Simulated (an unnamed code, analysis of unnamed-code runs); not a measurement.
# V_H in AlH3 (R-3c), charge 0, part 2 of 2

How does the lattice of AlH3 (R-3c) respond to V_H at charge 0, and which states lie at the filling edge? The model is a cell of 64 host atoms with 1 H taken out.

unnamed code; plane-wave PAW DFT, r2SCAN; relaxation and single points of a defect supercell.

So far: Set-up; Geometry, r2SCAN.

### Step 3. Levels and charges at this geometry

Level of this step: plane-wave PAW DFT, r2SCAN; single point of a neutral defect supercell on the structure relaxed with r2SCAN (unnamed code).

The relaxed structure is kept and the sampling changed to a 2×2×2 shifted mesh. This run also reports how far each state near the gap is spread, and the spin density at the nuclei.

The sampling is now a 2×2×2 shifted mesh.

Contents of q0_M1.point/input.yaml:

```yaml
crystal:
  checkpoint: "../q0_M1.relax_smeared.run"
  host: checkpoint
basis:
  ecutwfc: 500
  xc_grid: 2
hamiltonian:
  xc: r2scan
kpoints:
  mp_grid: { grid: [2, 2, 2], shift: [0.5, 0.5, 0.5] }
magnetization:
  spin_polarized: true
  initial_magnetization: 1
  spin_locking: { lock_magnetization: hard }
scf:
  occupations: { method: fermi_dirac, width: 0.01 }
  max_iter: 60
output:
  forces: true
  eigenvalues: true
  charged_corrections:
    epsilon: [4.62, 4.62, 4.82]
    static_epsilon: [11.29, 11.29, 13.67]
    defect_position: [0.375, 0.561336, 0.688664]
  eigenstates: { localisation: true }
  populations: true
  efg: {}
  band_densities: [{ bands: [v1, v1] }, { bands: [c1, c1] }]
  write_density: true
  write_potential: true
  volumetric_format: npy
checkpoint:
  read: "../q0_M1.relax_smeared.run"
  write: "../q0_M1.point.run"
  compress: false
  write_wavefunctions: false
  write_every: 100000
```

On the command line:

```
$ dft run input.yaml --threads 4 --pin off --max-ram 7536MiB --backend cpu --events-out ev --progress --plain --runs-dir out
```

Numbers of over 12 decimals in the logs are rounded to 6 here.

What it wrote:

```text
[...]
crystal.checkpoint: the structure is that of <dir>, a `relax` run, at its step 5: its result, under r2scan at a charge of 0 e; 63 atoms read, 0 with a starting moment; crystal.structure_sha256 for this input is
[...]
Crystal: 63 atoms, lattice volume = 533.723 Å³
Basis set: ecut = 500 eV, 13541 PW (Γ), exchange–correlation on 144×144×144 points (8 copies of the dense FFT grid, shifted against one another)
Bands: 111, of which v1, the nominal top of the filled ones, is band 48 counted from 1 (47 counted from 0)
Symmetry: 1 space group operations
[...]
k-points: 4 of 8 (time reversal used)
[...]
Stability of the state it starts from, as read at its close in the collinear treatment: not read, because the mixer in use, unlike msr1, does not test its closes by its own steps (another_mixer); its run was given moments
Starting moments: Σ|m| = 1 μB on 63 of 63 sites; this step starts from the density that it was given
[...]
SCF iter  10: F=-9398.965995 eV  HF=-9398.965995 eV  |F-HF|=1.40e-9  |Δ(HF+E_count)|=   9.29e-9  Δρ=5.35e-7 (↑5.32e-7 ↓5.35e-7)  dr2=3.34e-9  dr2_τ=6.89e-11  dr2_m=7.27e-11  M=1.000 μB ∫|m|=1.073 μB  ethr=1.10e-11  ⟨swp⟩=6.5  Hψ=2812  notcnv=0
SCF 1 converged in 10 iterations: F = -9398.965995 eV  dr2 = 3.34e-9
[...]
this state was not tested for a lower state beside it, because the mixer in use, unlike msr1, does not test its closes by its own steps (another_mixer; see scf.mixing.algorithm and scf.lower_state_search)
SCF converged after 10 iterations
Magnetization: 1.0000 μB (48.0000 up, 47.0000 down)
Absolute magnetization: 1.0816 μB (∫|ρ↑−ρ↓|, with the PAW one-centre terms)
[...]
Per-site moments (μB) at R_I (Å): [(0.00060514, 0.709128), (0.000377509, 0.706237), (0.000389907, 0.709128), [... 60 left out ...]
Free energy (F): -9398.965995 eV
[...]
Internal energy: -9398.965995 eV  (E = F + TS)
E sigma→0 (E₀):  -9398.965995 eV
Fermi energy:    3.587667 (↑ 3.697899, ↓ 2.525001) eV
[...]
--- Forces (eV/Å), atoms counted from 1 ---
  atom   1  Al    -0.00377296    -0.00247358    -0.02571636
  atom   2  Al     0.00197293     0.00515721    -0.01007316
  [... 10 atoms left out ...]
  atom  13  H     -0.07907471     0.00843363    -0.00832785
  [... 9 atoms left out ...]
  atom  23  H      0.05438018     0.05988045     0.02039245
  [... 1 atom left out ...]
  atom  25  Al    -0.04801248     0.00747032     0.00437707
  [... 1 atom left out ...]
  atom  27  H     -0.02432497    -0.07311854     0.01827837
  atom  28  H     -0.08040978    -0.01449602    -0.01791023
  [... 1 atom left out ...]
  atom  30  H      0.03127618     0.07289777     0.00920975
  atom  31  H      0.07380629     0.00767774     0.00366725
  [... 10 atoms left out ...]
  atom  42  H     -0.04879319    -0.06005037    -0.00483034
  [... 12 atoms left out ...]
  atom  55  H      0.07546884    -0.01680637    -0.02111776
  [... 1 atom left out ...]
  atom  57  Al     0.02294641     0.04084731    -0.00452076
  [... 6 atoms left out ...]
  max |Σ_I F_I| component: 2.86e-4 eV/Å
--- PAW observables at the nuclei: V_zz in 10²¹ V/m², potentials from the cell's mean, atoms counted from 1 ---
  [... 24 lines on atoms farther from the defect left out ...]
  atom  13  H  V_zz =    +1.278752   η = 0.1536   by run symmetry: allowed
            electrostatic potential = -39.329498 V   contact ρ = 3.107878 e/Å³   contact ρ_s (e/Å³): all electrons +0.045156, valence +0.045507
  [... 18 lines on atoms farther from the defect left out ...]
  atom  23  H  V_zz =    +1.203201   η = 0.1747   by run symmetry: allowed
[...]
atom  25  Al V_zz =    +0.908188   η = 0.0734   by run symmetry: allowed
[...]
atom  27  H  V_zz =    +1.236140   η = 0.1748   by run symmetry: allowed
[...]
atom  28  H  V_zz =    +1.201400   η = 0.1750   by run symmetry: allowed
[...]
atom  30  H  V_zz =    +1.278222   η = 0.1539   by run symmetry: allowed
[...]
atom  31  H  V_zz =    +1.292121   η = 0.1361   by run symmetry: allowed
[...]
atom  42  H  V_zz =    +1.290381   η = 0.1363   by run symmetry: allowed
[...]
atom  55  H  V_zz =    +1.237364   η = 0.1748   by run symmetry: allowed
[...]
atom  57  Al V_zz =    +0.904510   η = 0.0765   by run symmetry: allowed
[...]
--- Band table (eV; the first three rows and the last of 8) ---
[...]
[... further k-points left out ...]
--- Löwdin populations: 63 sites ---
  site symbol       q [e]    m [muB]
     0     Al      2.1915     0.0036
     1     Al      2.1868     0.0047
  [... 10 atoms left out ...]
    12      H      1.2477     0.0138
  [... 9 atoms left out ...]
    22      H      1.2394     0.0082
  [... 1 atom left out ...]
    24     Al      2.3290     0.3313
  [... 1 atom left out ...]
    26      H      1.2406     0.0111
    27      H      1.2393     0.0082
  [... 1 atom left out ...]
    29      H      1.2477     0.0137
    30      H      1.2479     0.0150
  [... 10 atoms left out ...]
    41      H      1.2478     0.0150
  [... 12 atoms left out ...]
    54      H      1.2406     0.0111
  [... 1 atom left out ...]
    56     Al      2.3291     0.3319
  [... 6 atoms left out ...]
  spilling = 0.009323 (of n_electrons = 95.000000)
--- Band densities, each state counted as filled ---
  window                                       electrons  max residual (eV)  cut levels
  bands: [v1, v1]                    1.000000 + 1.000000             3.3e-4           0
  bands: [c1, c1]                    1.000000 + 1.000000             3.0e-4           0
```

Wall time 64 s (4 threads of Arm Neoverse V2, shared host); peak memory 2.3 GiB; 4.2 min of CPU time.

Under r2SCAN at a 2×2×2 shifted mesh the largest force component on this structure is 0.08 eV/Å.

States next to the filling edge at the first k-point, on the run's own zero (eigenstates.tsv). The participation number counts the atoms that a state is spread over, of 63; bands count from 0.

```tsv
spin	band	energy (eV)	occupation	participation	largest share on	share
down	41	0.222	1.00	38.6	H20	0.04
down	42	0.456	1.00	18.6	H35	0.16
down	43	0.610	1.00	38.2	H62	0.03
down	44	0.671	1.00	23.4	H59	0.10
down	45	0.716	1.00	38.7	H23	0.04
down	46	0.752	1.00	33.9	H43	0.06
down	47	4.370	0.00	36.2	Al57	0.08
down	48	4.704	0.00	27.7	Al57	0.11
down	49	5.432	0.00	60.6	Al41	0.02
down	50	5.462	0.00	59.6	Al56	0.02
down	51	5.565	0.00	58.1	Al57	0.03
up	42	0.407	1.00	18.0	H35	0.18
up	43	0.582	1.00	38.7	H36	0.03
up	44	0.654	1.00	23.1	H59	0.10
up	45	0.687	1.00	38.9	H50	0.03
up	46	0.726	1.00	34.1	H43	0.06
up	47	2.925	1.00	10.7	Al57	0.20
up	48	4.462	0.00	48.7	Al25	0.04
up	49	5.402	0.00	60.4	Al41	0.02
up	50	5.418	0.00	59.3	H23	0.02
up	51	5.480	0.00	59.4	Al49	0.03
up	52	5.986	0.00	58.3	Al57	0.03
```

Under r2SCAN at the first k-point of a 2×2×2 shifted mesh, the highest filled state is spin up, spread over 11 of 63 atoms, and the lowest empty one, 1.45 eV above it, is spin down, spread over 36 of 63 atoms.

Valence electrons by atom (Löwdin), nearest atoms first, with the excess over far atoms of the same element, which can also hold differences between inequivalent host sites (the log counts sites from 0):

```tsv
atom	distance from the centre (Å)	electrons	excess
Al57	1.66	2.329	0.139
Al25	1.66	2.329	0.139
H30	2.35	1.248	-0.004
H13	2.35	1.248	-0.004
H28	2.38	1.239	-0.012
H23	2.39	1.239	-0.012
H42	2.39	1.248	-0.004
H31	2.40	1.248	-0.003
```

The atoms' spheres hold 0.22 of the 1 μB, none over 0.03 μB.

Contact couplings A = (2/3) μ0 ge μB gN μN ρs / (2S h), for each element's most abundant magnetic isotope:

```tsv
atom	isotope	distance from the centre (Å)	contact spin density (e/Å³)	A (MHz)
Al57	27Al	1.66	1.84	317.7
Al25	27Al	1.66	1.83	316.2
H42	1H	2.39	0.0506	33.5
H31	1H	2.40	0.0505	33.4
Al40	27Al	3.20	0.187	32.3
Al18	27Al	3.21	0.187	32.3
H13	1H	2.35	0.0452	29.9
H30	1H	2.35	0.0450	29.8
Al41	27Al	4.05	0.164	28.3
Al17	27Al	4.05	0.164	28.3
```

Spin density in the ac plane at fractional y = 0.561, through the centre, with atoms of H and Al within 0.45 Å of it.

Values in e/Å³, 13 rows by 16 columns, each cell a mean:
```
0.00 0.00 0.00 0.00 0.00 0.01 0.01 0.00 0.00 0.00 0.00 0.00 0.00 0.00 0.00 0.00
0.00 0.00 0.00 0.00 0.01 0.00 0.00 0.00 0.00 0.00 0.00 0.00 0.00 0.00 0.00 0.00
0.00 0.00 0.00 0.01 0.04 0.05 0.03 0.01 0.00 0.00 0.00 0.00 0.00 0.00 0.00 0.00
0.00 0.00 0.00 0.01 0.04 0.09 0.08 0.04 0.01 0.00 0.00 0.00 0.00 0.00 0.00 0.00
0.00 0.00 0.00 0.00 0.02 0.08 0.13 0.09 0.03 0.00 0.00 0.00 0.00 0.00 0.00 0.00
0.00 0.00 0.00 0.00 0.00 0.03 0.08 0.09 0.04 0.01 0.00 0.00 0.00 0.00 0.00 0.00
0.00 0.00 0.00 0.00 0.00 0.00 0.00 0.01 0.01 0.00 0.00 0.00 0.00 0.00 0.00 0.00
0.00 0.00 0.00 0.00 0.00 0.01 0.00 0.00 0.00 0.00 0.00 0.00 0.00 0.00 0.00 0.00
0.00 0.00 0.00 0.00 0.00 0.00 0.00 0.00 0.00 0.00 0.00 0.00 0.00 0.00 0.00 0.00
0.00 0.00 0.00 0.00 0.00 0.00 0.00 0.00 0.00 0.00 0.00 0.00 0.00 0.00 0.00 0.00
0.00 0.00 0.00 0.00 0.00 0.00 0.00 0.00 0.00 0.00 0.00 0.00 0.00 0.00 0.00 0.00
0.00 0.00 0.00 0.00 0.00 0.00 0.00 0.00 0.00 0.00 0.00 0.00 0.00 0.00 0.00 0.00
0.00 0.00 0.00 0.00 0.01 0.01 0.01 0.00 0.00 0.00 0.00 0.00 0.00 0.00 0.00 0.00
```
Columns run along a (9.4 Å), rows up along c (9.4 Å). Atoms in or near the plane, at fractional coordinates: H at (0.37, 0.19), Al at (0.00, 0.50), H at (0.31, 0.94), H at (0.88, 0.19), Al at (0.49, 0.50), H at (0.87, 0.69).

Valence density in the ac plane at fractional y = 0.561, through the centre, with atoms of H and Al within 0.45 Å of it. It is the smooth field of the valence electrons, not physical close to the nuclei.

Values in e/Å³, 13 rows by 16 columns, each cell a mean:
```
0.1 0.2 0.1 0.1 0.2 0.6 0.4 0.1 0.1 0.2 0.1 0.1 0.2 0.5 0.4 0.1
0.2 0.2 0.2 0.1 0.1 0.2 0.3 0.2 0.2 0.2 0.1 0.1 0.1 0.2 0.2 0.2
0.1 0.1 0.1 0.1 0.1 0.1 0.1 0.1 0.1 0.1 0.1 0.1 0.1 0.2 0.1 0.1
0.1 0.1 0.1 0.0 0.1 0.1 0.1 0.1 0.0 0.1 0.1 0.1 0.2 0.8 0.8 0.1
0.1 0.0 0.0 0.0 0.1 0.1 0.2 0.1 0.1 0.0 0.0 0.0 0.1 0.4 0.8 0.3
0.1 0.1 0.0 0.1 0.1 0.2 0.2 0.1 0.1 0.1 0.0 0.1 0.1 0.2 0.2 0.2
0.1 0.2 0.1 0.1 0.2 0.4 0.3 0.1 0.1 0.2 0.1 0.1 0.2 0.5 0.3 0.1
0.1 0.2 0.2 0.1 0.1 0.3 0.3 0.2 0.1 0.2 0.1 0.1 0.1 0.3 0.3 0.2
0.1 0.2 0.1 0.1 0.1 0.1 0.1 0.1 0.1 0.2 0.1 0.1 0.1 0.1 0.1 0.1
0.1 0.1 0.1 0.1 0.2 0.5 0.3 0.1 0.1 0.1 0.1 0.1 0.2 0.5 0.3 0.1
0.1 0.0 0.0 0.0 0.1 0.7 1.1 0.3 0.1 0.0 0.0 0.0 0.1 0.7 1.1 0.3
0.1 0.0 0.0 0.0 0.1 0.2 0.4 0.3 0.1 0.0 0.0 0.0 0.1 0.2 0.4 0.3
0.1 0.1 0.0 0.1 0.2 0.3 0.2 0.1 0.1 0.1 0.0 0.1 0.2 0.3 0.2 0.1
```
Columns run along a (9.4 Å), rows up along c (9.4 Å). Atoms in or near the plane, at fractional coordinates: H at (0.37, 0.19), Al at (0.00, 0.50), H at (0.31, 0.94), H at (0.88, 0.19), Al at (0.49, 0.50), H at (0.87, 0.69).

Electrostatic potential energy in the ac plane at fractional y = 0.561, through the centre, with atoms of H and Al within 0.45 Å of it. With pseudopotentials it is smooth inside the atoms' cores, unlike the true potential.

Ten even steps from '_' (-15 eV) to '@' (7 eV), each cell a mean:
```
....++%%@@@@@@##==++--__......++%%@@@@@@%%****--__..
____==##%%@@@@%%**++**--______--##%%@@@@@@%%##**--__
::::==##%%@@%%%%%%%%%%##==::::==##%%@@%%%%%%%%%%##==
##**##%%%%@@%%%%%%%%@@@@%%##**##%%%%@@%%%%%%%%@@@@%%
@@%%%%@@@@@@@@%%%%%%%%@@@@@@%%%%@@@@@@@@%%%%%%@@@@@@
@@@@@@@@@@@@@@@@%%%%%%@@@@@@@@@@@@@@@@@@%%##**%%@@@@
@@@@@@@@@@@@@@@@@@%%@@@@@@@@@@@@@@@@@@@@@@==__--%%@@
@@@@@@@@@@@@@@@@@@%%%%@@@@@@@@@@@@@@@@@@@@##..__++@@
@@@@@@@@@@@@@@@@%%######%%@@@@@@@@@@@@@@@@%%**==**%%
%%@@@@@@@@@@@@@@%%**====++##@@@@@@@@@@@@@@%%**====**
==##@@@@@@@@@@%%##++..__..--##@@@@@@@@@@@@%%++::__..
__--##@@@@@@@@%%##++..__....--##@@@@@@@@%%##++..__..
....++%%@@@@@@%%****--__....__++%%@@@@@@%%****--__..
____--##%%@@@@@@%%##**--______--##%%@@@@@@%%##**--__
::::==##%%@@%%%%%%%%%%##==::::++##%%@@%%%%%%%%%%##==
##**##%%%%@@%%%%%%%%@@@@%%##**##%%%%@@%%%%%%%%@@@@%%
@@%%%%@@@@@@@@%%%%%%@@@@@@@@%%%%@@@@@@@@%%%%%%@@@@@@
@@@@@@@@@@@@@@%%##**%%@@@@@@@@@@@@@@@@@@%%##**%%@@@@
@@@@@@@@@@@@@@@@++__--%%@@@@@@@@@@@@@@@@@@++__--%%@@
@@@@@@@@@@@@@@@@##..__**@@@@@@@@@@@@@@@@@@##..__++@@
@@@@@@@@@@@@@@@@%%**--**%%@@@@@@@@@@@@@@@@%%**--++%%
%%@@@@@@@@@@@@@@%%**++==**%%@@@@@@@@@@@@@@%%**++==**
==##@@@@@@@@@@@@%%++..__..==##@@@@@@@@@@@@%%++..__..
__==##@@@@@@@@%%##**..__..__--##@@@@@@@@%%##++..__..
```
Columns run along a (9.4 Å; values clipped at the 3rd and 97th percentile), rows up along c (9.4 Å). Atoms in or near the plane, at fractional coordinates: H at (0.37, 0.19), Al at (0.00, 0.50), H at (0.31, 0.94), H at (0.88, 0.19), Al at (0.49, 0.50), H at (0.87, 0.69).

From the caveats of place-levels on the r2SCAN run of this state at a 2×2×2 shifted mesh, each cut to its opening words:

- charge 0 (1 μB): its alignment with the host at atomic sites is doubtful: the cell is too small to show whether the defect's potential has decayed: take a larger one
- charge 0 (1 μB): flagged: stability check not made

### Step 4. Summary of results

| Quantity | Value |
| --- | --- |
| charge | 0 |
| total moment | 1.00 μB, locked in the input |
| energy gained in the first finished relaxation of this state as set up | 0.74 eV, from the randomly displaced start |
| largest displacement from the ideal sites | 0.08 Å |
| atoms nearest to the centre | Al 1.66, Al 1.66, H 2.35, H 2.35, H 2.38, H 2.39, H 2.39, H 2.40, H 2.42, H 2.42 Å |
| highest filled state at the first k-point | spin up, spread over 11 of 63 atoms |
| lowest empty state at the first k-point | 1.45 eV above it, spin down, spread over 36 of 63 atoms |
| largest contact hyperfine coupling | 318 MHz (27Al, Al57) |

In words: At charge 0 the cell relaxes by 0.74 eV from its start (a figure that depends in part on that start) in its first finished relaxation; after the last one (r2SCAN) atoms stand up to 0.08 Å from the ideal sites; at the first k-point the highest filled state is spread over 11 of 63 atoms and the lowest empty one lies 1.45 eV above it. place-levels (r2SCAN) holds charge 0 at 1 μB, and puts (+1/0) at 2.80 eV above the valence top, with a gap of 3.04 eV. The energy fell by 0.740 eV from the randomly displaced start; against the sites as typed, H30 ends farthest off, by 0.08 Å, once the mean shift is taken out. What this leaves open: the images are only 8.9 Å apart; r2SCAN makes the gap too small and tends to spread out bound carriers.

[Logs are printed without paths, hosts, clocks, repeated set-up lines and the standing remarks that a program may print on its own settings, such as how far it seeks lower states.]

[Hosts, paths, dates, database ids (printed as entryN), source tags and the programs' standing remarks are cut or masked in the printed files.]

[A defect's name tells the site on which it was built; relaxed atoms can leave that site.]

[For some hosts the program warned that the k-mesh of the response run may be too coarse for force constants and the static dielectric constant; such warnings are not shown here.]
